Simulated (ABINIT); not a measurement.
## Be3N2 (P6_3/mmc): G0W0 with ABINIT, start to end

Aim: the G0W0 gap of Be3N2 (P6_3/mmc) on LDA, step by step.

Main program and level: ABINIT 10.8.3; LDA and many-body steps on it, plane waves.

### 1. The structure

Symmetry: P6_3/mmc, No. 194, hexagonal system. Conventional cell: a = 2.842 Å, b = 2.842 Å, c = 9.747 Å, α = 90.00°, β = 90.00°, γ = 120.00°. Nearest to Be lie 4 N at 1.67 to 1.81 Å. Nearest to Be lie 3 N at 1.64 Å. Nearest to N lie 6 Be at 1.81 Å. N has 5 Be at 1.64 to 1.67 Å nearest. Farther neighbours and most contacts between anions are not listed.

The cell and positions are those that the Materials Project relaxed with its own functionals (PBE, PBE+U or r2SCAN), kept fixed.

### 2. Ground state

This step: ABINIT 10.8.3; DFT, LDA, plane waves, norm-conserving pseudopotentials.

The ground-state density comes first.

run.abi

```
acell 3*1.0 Angstrom
rprim 
  2.841679226310 0.000000000023 0.000000000000
  -1.420839613175 2.460966399380 0.000000000000
  0.000000000000 0.000000000000 9.746841010000
ntypat 2
znucl 4 7
natom 10
typat 1 1 1 1 1 1 2 2 2 2
xred 
  0.333333333333 0.666666666667 0.078485970000
  0.666666666667 0.333333333333 0.578485970000
  0.666666666667 0.333333333333 0.921514030000
  0.333333333333 0.666666666667 0.421514030000
  0.000000000000 0.000000000000 0.250000000000
  0.000000000000 0.000000000000 0.750000000000
  0.000000000000 0.000000000000 0.000000000000
  0.000000000000 0.000000000000 0.500000000000
  0.333333333333 0.666666666667 0.250000000000
  0.666666666667 0.333333333333 0.750000000000
pp_dirpath "pseudos"
pseudos "Be.upf, N.upf"
ecut 38
ngkpt 9 9 2
nshiftk 1
shiftk 0 0 0
kptopt 1
chksymbreak 0
nband 31
occopt 1
tolvrs 1e-10
nstep 60
prtwf 0
optforces 0
optstress 0
indata_prefix "in"
outdata_prefix "out"
tmpdata_prefix "tmp"
```

Command:

```console
> OMP_NUM_THREADS=1 mpirun -n 8 abinit run.abi > log
```

Numbers of over 12 decimals in the logs are rounded to 6 here.

Log:

```text
.Version 10.8.3 of ABINIT. v10.8.2 released Aug 2026.

 Symmetries : space group P6_3/m m c (#194); Bravais hP (primitive hexag.)
================================================================================
 Values of the parameters that define the memory need of the present run
     intxc =       0    ionmov =       0      iscf =       7    lmnmax =       4
     lnmax =       4     mgfft =     108  mpssoang =       2    mqgrid =    5112
     natom =      10  nloc_mem =       1    nspden =       1   nspinor =       1
    nsppol =       1      nsym =      24    n1xccc =    2501    ntypat =       2
    occopt =       1   xclevel =       1
-    mband =          31        mffmem =           1         mkmem =           3
       mpw =        5187          nfft =       97200          nkpt =          24
================================================================================
  Rough estimation (10% accuracy) of disk space for files :
================================================================================

--------------------------------------------------------------------------------
------------- Echo of variables that govern the present computation ------------
--------------------------------------------------------------------------------
 -outvars: echo values of preprocessed input variables --------
            acell      1.8897261259E+00  1.8897261259E+00  1.8897261259E+00 Bohr

      chksymbreak           0
             ecut      3.80000000E+01 Hartree
-          fftalg         312

              ixc       -1012
              kpt      0.00000000E+00  0.00000000E+00  0.00000000E+00
                       1.11111111E-01  0.00000000E+00  0.00000000E+00
                       2.22222222E-01  0.00000000E+00  0.00000000E+00
                       3.33333333E-01  0.00000000E+00  0.00000000E+00
                       4.44444444E-01  0.00000000E+00  0.00000000E+00
                       1.11111111E-01  1.11111111E-01  0.00000000E+00
                       2.22222222E-01  1.11111111E-01  0.00000000E+00
                       3.33333333E-01  1.11111111E-01  0.00000000E+00
                       4.44444444E-01  1.11111111E-01  0.00000000E+00
   [... 13 further rows ...]
                       3.33333333E-01  2.22222222E-01  5.00000000E-01
                       3.33333333E-01  3.33333333E-01  5.00000000E-01
         kptrlatt        9    0    0      0    9    0      0    0    2
          kptrlen      3.68377202E+01
P           mkmem           3
            natom          10
            nband          31
            ngfft          30      30     108
             nkpt          24
            nstep          60
             nsym          24
           ntypat           2
              occ      2.000000  2.000000  2.000000  2.000000  2.000000  2.000000
                       2.000000  2.000000  2.000000  2.000000  2.000000  2.000000
                       2.000000  2.000000  2.000000  2.000000  2.000000  2.000000
                       2.000000  2.000000  2.000000  2.000000  0.000000  0.000000
                       0.000000  0.000000  0.000000  0.000000  0.000000  0.000000
                       0.000000
        optforces           0
        optstress           0
            prtwf           0
            rprim      2.8416792263E+00  2.3000000000E-11  0.0000000000E+00
[...]
spgroup         194

           tolvrs      1.00000000E-10

             xred      3.3333333333E-01  6.6666666667E-01  7.8485970000E-02
[...]
znucl        4.00000    7.00000

================================================================================

 chkinp: Checking input parameters for consistency.

================================================================================
== DATASET  1 ==================================================================
-   mpi_nproc: 8, omp_nthreads: 1 (-1 if OMP is not activated)

--- !DatasetInfo
iteration_state: {dtset: 1, }
dimensions: {natom: 10, nkpt: 24, mband: 31, nsppol: 1, nspinor: 1, nspden: 1, mpw: 5187, }
cutoff_energies: {ecut:  38.0, pawecutdg:  -1.0, }
electrons: {nelect:   4.40000000E+01, charge:   0.00000000E+00, occopt:   1.00000000E+00, tsmear:   1.00000000E-02, }

 Real(R)+Recip(G) space primitive vectors, cartesian coordinates (Bohr,Bohr^-1):
 R(1)=  5.3699955  0.0000000  0.0000000  G(1)=  0.1862199  0.1075141  0.0000000
 R(2)= -2.6849977  4.6505525  0.0000000  G(2)=  0.0000000  0.2150282  0.0000000
 R(3)=  0.0000000  0.0000000 18.4188601  G(3)=  0.0000000  0.0000000  0.0542922
 Unit cell volume ucvol=  4.5998241E+02 bohr^3
 Angles (23,13,12)=  9.00000000E+01  9.00000000E+01  1.20000000E+02 degrees

 getcut: wavevector=  0.0000  0.0000  0.0000  ngfft=  30  30 108
         ecut(hartree)=     38.000   => boxcut(ratio)=   2.01471

--- Pseudopotential description ------------------------------------------------
- Be Generated using ONCVPSP code by D. R. Hamann
-  4.00000   4.00000  180309                  znucl, zion, pspdat
12 -1012 1 -1 1358                            pspcod,pspxc,lmax,lloc,mmax
     nproj     2     2
  pspatm : epsatm=    2.74190561
         --- l  ekb(1:nproj) -->
[...]
pspatm: atomic psp has been read  and splines computed

- N Generated using ONCVPSP code by D. R. Hamann
-  7.00000   5.00000  180309                  znucl, zion, pspdat
12 -1012 1 -1 1058                            pspcod,pspxc,lmax,lloc,mmax
     nproj     2     2
  pspatm : epsatm=    5.30777321
         --- l  ekb(1:nproj) -->
[...]
pspatm: atomic psp has been read  and splines computed

   1.65803117E+03                                ecore*ucvol(ha*bohr**3)
--------------------------------------------------------------------------------

_setup2: Arith. and geom. avg. npw (full set) are    5146.821    5146.774

================================================================================

--- !BeginCycle
iteration_state: {dtset: 1, }
solver: {iscf: 7, nstep: 60, nline: 4, wfoptalg: 0, }
tolerances: {tolvrs: 1.00E-10, }

     iter   Etot(hartree)      deltaE(h)  residm     vres2
 ETOT  1  -124.40303973608    -1.244E+02 9.282E-02 1.196E+03
 ETOT  2  -124.60055247077    -1.975E-01 1.481E-02 7.676E+02
 ETOT  3  -124.87354325498    -2.730E-01 6.416E-02 5.441E+00
 ETOT  4  -124.87459789533    -1.055E-03 6.505E-03 2.117E+00
 ETOT  5  -124.87489264233    -2.947E-04 3.749E-03 6.752E-02
 ETOT  6  -124.87489818663    -5.544E-06 4.959E-03 6.582E-03
 ETOT  7  -124.87489854560    -3.590E-07 1.640E-03 7.846E-05
 ETOT  8  -124.87489855778    -1.217E-08 1.179E-03 9.643E-07
 ETOT  9  -124.87489855801    -2.317E-10 1.382E-03 8.253E-09
 ETOT 10  -124.87489855801    -3.666E-12 7.544E-04 1.468E-11

 At SCF step   10       vres2   =  1.47E-11 < tolvrs=  1.00E-10 =>converged.

--- !ResultsGS
iteration_state: {dtset: 1, }
comment   : Summary of ground state results
lattice_vectors:
- [  5.3699955,   0.0000000,   0.0000000, ]
- [ -2.6849977,   4.6505525,   0.0000000, ]
- [  0.0000000,   0.0000000,  18.4188601, ]
lattice_lengths: [   5.37000,    5.37000,   18.41886, ]
lattice_angles: [ 90.000,  90.000, 120.000, ] # degrees, (23, 13, 12)
lattice_volume:   4.5998241E+02
convergence: {deltae: -3.666E-12, res2:  1.468E-11, residm:  7.544E-04, diffor:  0.000E+00, }
etotal    :  -1.24874899E+02
entropy   :   0.00000000E+00
fermie    :   2.16753995E-01
cartesian_stress_tensor: null
pressure_GPa: null
xred      :
- [  3.3333E-01,   6.6667E-01,   7.8486E-02, Be]
- [  6.6667E-01,   3.3333E-01,   5.7849E-01, Be]
- [  6.6667E-01,   3.3333E-01,   9.2151E-01, Be]
- [  3.3333E-01,   6.6667E-01,   4.2151E-01, Be]
- [  0.0000E+00,   0.0000E+00,   2.5000E-01, Be]
- [  0.0000E+00,   0.0000E+00,   7.5000E-01, Be]
- [  0.0000E+00,   0.0000E+00,  -1.3878E-17,  N]
- [  0.0000E+00,   0.0000E+00,   5.0000E-01,  N]
- [  3.3333E-01,   6.6667E-01,   2.5000E-01,  N]
- [  6.6667E-01,   3.3333E-01,   7.5000E-01,  N]
cartesian_forces: null
force_length_stats: {min: null, max: null, mean: null, }

 Integrated electronic density in atomic spheres:
 ------------------------------------------------
 Atom  Sphere_radius  Integrated_density
[...]
================================================================================

 ----iterations are completed or convergence reached----

 Mean square residual over all n,k,spin=   20.688E-07; max=  75.440E-05
 reduced coordinates (array xred) for   10 atoms
[...]
0.000000000000      0.000000000000      0.750000000000
       0.000000000000      0.000000000000     -0.000000000000
       0.000000000000      0.000000000000      0.500000000000
       0.333333333333      0.666666666667      0.250000000000
       0.666666666667      0.333333333333      0.750000000000
 rms dE/dt=  0.0000E+00; max dE/dt=  0.0000E+00; dE/dt below (all hartree)
    1       0.000000000000      0.000000000000      0.000000000000
    2       0.000000000000      0.000000000000      0.000000000000
    3       0.000000000000      0.000000000000      0.000000000000
    4       0.000000000000      0.000000000000      0.000000000000
    5       0.000000000000      0.000000000000      0.000000000000
    6       0.000000000000      0.000000000000      0.000000000000
    7       0.000000000000      0.000000000000      0.000000000000
    8       0.000000000000      0.000000000000      0.000000000000
    9       0.000000000000      0.000000000000      0.000000000000
   10       0.000000000000      0.000000000000      0.000000000000

 cartesian coordinates (angstrom) at end:
[...]
6      0.000000     0.000000     7.310131
    7      0.000000     0.000000    -0.000000
    8      0.000000     0.000000     4.873421
    9     -1.333e-11     1.640644     2.436710
   10      1.420840     0.820322     7.310131
 length scales=  1.889726125908  1.889726125908  1.889726125908 bohr
              =  1.000000000000  1.000000000000  1.000000000000 angstroms
 prteigrs : about to open file out_EIG
 Fermi (or HOMO) energy (hartree) =   0.21675   Average Vxc (hartree)=  -0.44449
 Eigenvalues (hartree) for nkpt=  24  k points:
 kpt#   1, nband= 31, wtk=  0.00617, kpt=  0.0000  0.0000  0.0000 (reduced coord)
  -3.34661   -3.34660   -3.34613   -3.34610   -3.30087   -3.30086   -0.37683   -0.35760
  -0.33191   -0.29769   -0.06210    0.02244    0.09017    0.17315    0.17315    0.18692
   0.18692    0.19867    0.19867    0.20230    0.21675    0.21675    0.44641    0.48079
   0.50187    0.52163    0.52163    0.54633    0.54670    0.54670    0.57087
 prteigrs : prtvol=0 or 1, do not print more k-points.

--- !EnergyTerms
iteration_state     : {dtset: 1, }
comment             : Components of total free energy in Hartree
kinetic             :  8.11253119285976E+01
hartree             :  2.02731191609655E+01
xc                  : -2.64931916093450E+01
Ewald energy        : -7.39105899591382E+01
psp_core            :  3.60455344553449E+00
local_psp           : -7.50538360535581E+01
non_local_psp       : -5.44202654710667E+01
total_energy        : -1.24874898558010E+02
total_energy_eV     : -3.39801909708972E+03
band_energy         : -4.02131564464829E+01

== END DATASET(S) ==============================================================
================================================================================

 -outvars: echo values of variables after computation  --------
           etotal     -1.2487489856E+02
            nband          31
             nkpt          24
          spgroup         194
 [... the other variables as echoed above ...]

 Calculation completed.
```

Run time: 19 s. Hardware: 8 MPI ranks of Arm Neoverse V2, shared host; peak memory 0.68 GiB; 2.5 min of CPU time.

Numbers from this step:

```yaml
total_energy: -3398.0191 eV
gap: 3.452 eV
k_of_the_valence_top: 0, 0, 0
k_of_the_conduction_bottom: 0.4444, 0, 0
least_direct_gap: 4.739 eV
```

The gap is indirect, with the least direct gap 1.29 eV higher.

(Continued in part 2 of 3.)

[Paths, hosts, dates, memory and timing lines, banners, echoed tables and standing remarks are left out of the program output.]

[Logs are printed without paths, hosts, clocks, repeated set-up lines and the standing remarks that a program may print on its own settings, such as how far it seeks lower states.]

[Runs of the session that timed out or met a known fault of the program may be left out.]

[Hosts, paths, dates, database ids (printed as entryN), source tags and the programs' standing remarks are cut or masked in the printed files.]

[G0W0 gaps are taken among the corrected bands and points alone; a level outside them can change the order at an edge.]

[Where the unnamed code stands beside ABINIT at settings called matched, ABINIT's density can come from a denser mesh and the files from another edition; pairs whose starting gaps differed by over 0.03 eV were left out, so agreement reads better than it is.]
